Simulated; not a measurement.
# TiS2 (P-3m1): how robust is the cRPA U?

Aim: hold the target of a cRPA run on TiS2 (P-3m1) and move one thing at a time.

Program: an electronic-structure code. Level of theory: constrained RPA on LDA, plane waves, PAW. Results are calculated unless marked as measured.

Report form: the programs' logs are mostly left out.

The database entry behind the starting cell is an old determination (1949), so it need not match the best structure at ambient conditions.

**1. Starting point**

It takes space group P-3m1 (No. 164, trigonal). The conventional cell has a = 3.412 Å, b = 3.412 Å, c = 5.695 Å, α = 90.00°, β = 90.00°, γ = 120.00°. Ti has 6 S at 2.43 Å nearest. Nearest to S lie 3 Ti at 2.43 Å. Farther neighbours and most contacts between anions are not listed.

Coordinates:

```cif
data_structure
_symmetry_space_group_name_H-M 'P 1'
_symmetry_Int_Tables_number 1
_cell_length_a 3.4120
_cell_length_b 3.4120
_cell_length_c 5.6950
_cell_angle_alpha 90.000
_cell_angle_beta 90.000
_cell_angle_gamma 120.000
_cell_volume 57.42
loop_
_atom_site_label
_atom_site_type_symbol
_atom_site_fract_x
_atom_site_fract_y
_atom_site_fract_z
_atom_site_occupancy
Ti1 Ti 0.00000 0.00000 0.00000 1
S2 S 0.33333 0.66667 0.25000 1
S3 S 0.66667 0.33333 0.75000 1
```

The cell and positions come from the Crystallography Open Database and are kept as given unless a step says otherwise. The program's search for lower electronic states was switched off, so nothing shows that the state found is the lowest. The default PAW set here is soft_2. Its files were made with PBE.

**2. Base: Ti t2g + anion p, bands v6 to c3, 6×6×4 mesh, medium accuracy**

Constrained RPA screens the interaction with every transition except those inside the target bands, which a later many-body model would treat itself.

input.yaml

```yaml
crystal:
  lattice:
    - [2.41264834, 0.0, -2.41264834]
    - [-2.41264834, 2.41264834, 0.0]
    - [3.28800978, 3.28800978, 3.28800978]
  atoms:
    - { symbol: Ti, position: [0.0, 0.0, 0.0] }
    - { symbol: S, position: [0.3333333333, 0.6666666667, 0.25] }
    - { symbol: S, position: [0.6666666667, 0.3333333333, 0.75] }
kpoints:
  mp_grid: { grid: [12, 12, 4] }
hamiltonian:
  xc: lda
scf:
  occupations: { method: gaussian, width: 0.08 }
  n_extra_bands: 19
  max_iter: 150
  lower_state_search: "off"
output:
  crpa:
    kmesh: [6, 6, 4]
    target_bands: [v6, c3]
    projections:
      - { species: Ti, l: d, shell: 3, orbitals: [dxz, dyz, dxy] }
      - { species: S, l: p, shell: 3 }
  local_orbitals:
    kmesh: [6, 6, 4]
    orbitals:
      - { species: Ti, l: d, shell: 3, orbitals: [dxz, dyz, dxy] }
      - { species: S, l: p, shell: 3 }
    window: { bands: [v6, c3] }
    seedname: lo
```

Started as:

```sh
$ dft run input.yaml --threads 8 --pin off --max-ram 14745MiB --backend cpu --events-out ev --progress --plain --runs-dir out
```

Wall time 10 min (8 threads of Arm Neoverse V1, shared host); peak memory 0.75 GiB.

Numbers from this step:

- U: 4.449 eV
- U prime (inter-orbital): 3.524 eV
- J: 0.4564 eV
- bare V: 15.96 eV
- bare J: 0.5764 eV
- stated bound on U: 0.006420 eV
- U over bare V: 0.2788
- electrons in the window: 12.00
- head of the constrained inverse dielectric matrix: 0.2217
- least eigenvalue of the projection's overlap: 0.4450
- target functions: 9
- bands in the sums: 30
- r.m.s. miss of the model bands: 0.007989 eV
- width of the target bands: 7.399 eV
- weight of the projected orbitals in the window: 0.9541

On the Ti t2g shell, screening brings the on-site interaction from 16.0 eV down to U = 4.45 eV.

**3. Changed: 6×6×2 mesh**

input.yaml, the sections that differ from step 2:

```yaml
output:
  crpa:
    kmesh: [6, 6, 2]
    target_bands: [v6, c3]
    projections:
      - { species: Ti, l: d, shell: 3, orbitals: [dxz, dyz, dxy] }
      - { species: S, l: p, shell: 3 }
# crystal, kpoints, hamiltonian, scf: as in step 2
```

Wall time 2.6 min (8 threads); peak memory 0.65 GiB.

Numbers from this step:

```
U                                                 : 4.441 eV
U prime (inter-orbital)                           : 3.517 eV
J                                                 : 0.4561 eV
bare V                                            : 15.96 eV
bare J                                            : 0.5759 eV
stated bound on U                                 : 0.006555 eV
U over bare V                                     : 0.2783
electrons in the window                           : 12.00
head of the constrained inverse dielectric matrix : 0.2213
least eigenvalue of the projection's overlap      : 0.4450
target functions                                  : 9
bands in the sums                                 : 30
width of the target bands                         : 7.399 eV
weight of the projected orbitals in the window    : 0.9541
```

On the Ti t2g shell, screening brings the on-site interaction from 16.0 eV down to U = 4.44 eV.

**4. Changed: sums without a band count**

input.yaml: that of step 3 with these lines changed.

```diff
@@ -20,3 +20,3 @@
   crpa:
-    kmesh: [6, 6, 2]
+    kmesh: [6, 6, 4]
     target_bands: [v6, c3]
@@ -25 +25,2 @@
       - { species: S, l: p, shell: 3 }
+    accuracy: sum_over_states
```

The job ended after 0.1 s (8 threads; peak memory 0.09 GiB).

The input was rejected at the start.

The program's message: “Error: 2 input errors — fix all and re-run”

The fault put into this input: sums without a band count.

**5. Changed: PBE**

This step: constrained RPA on PBE, plane waves, PAW.

input.yaml: that of step 4 with these lines changed.

```diff
@@ -12,3 +12,3 @@
 hamiltonian:
-  xc: lda
+  xc: pbe
 scf:
@@ -25,2 +25 @@
       - { species: S, l: p, shell: 3 }
-    accuracy: sum_over_states
```

Wall time 10 min (8 threads); peak memory 0.72 GiB; 75 min of CPU time.

Numbers from this step:

```
U                                                 : 4.501 eV
U prime (inter-orbital)                           : 3.569 eV
J                                                 : 0.4594 eV
bare V                                            : 16.03 eV
bare J                                            : 0.5790 eV
stated bound on U                                 : 0.006425 eV
U over bare V                                     : 0.2809
electrons in the window                           : 12.00
head of the constrained inverse dielectric matrix : 0.2250
least eigenvalue of the projection's overlap      : 0.4440
target functions                                  : 9
bands in the sums                                 : 30
width of the target bands                         : 7.382 eV
weight of the projected orbitals in the window    : 0.9549
```

On the Ti t2g shell, screening brings the on-site interaction from 16.0 eV down to U = 4.50 eV.

**6. Side by side**

Times are wall times on 8 threads of Arm Neoverse V1, shared host, good to a factor of about two.

```csv
run,bare V (eV),U (eV),J (eV),bound on U (eV),width (eV),time
target window,15.96,4.449,0.456,0.0064,7.40,10 min
6×6×2 mesh,15.96,4.441,0.456,0.0066,7.40,2.6 min
PBE,16.03,4.501,0.459,0.0064,7.38,10 min
```

**7. Results**

- target window: U 4.45 eV, J 0.46 eV
- 6×6×2 mesh: U 4.44 eV, J 0.46 eV
- PBE: U 4.50 eV, J 0.46 eV

6×6×2 mesh moves U by −0.01 eV (within the solver's bounds, for the mean over orbitals) at 0.25 times the time. PBE moves U by +0.05 eV. The printed bound covers the solver alone, not the mesh, and no denser mesh than the base was run. The parent state is non-magnetic and the interaction static (zero frequency); U depends on the window and the orbitals, so it belongs to this model alone. A window that holds the anion p bands defines a model with explicit ligands; its U belongs to that model and is not the U of DFT+U.

[Paths, hosts, dates, memory and timing lines, banners, echoed tables and standing remarks are left out of the program output.]

[Logs are printed without paths, hosts, clocks, repeated set-up lines and the standing remarks that a program may print on its own settings, such as how far it seeks lower states.]

[Runs of the session that timed out or met a known fault of the program may be left out.]

[Hosts, paths, dates, database ids (printed as entryN), source tags and the programs' standing remarks are cut or masked in the printed files.]
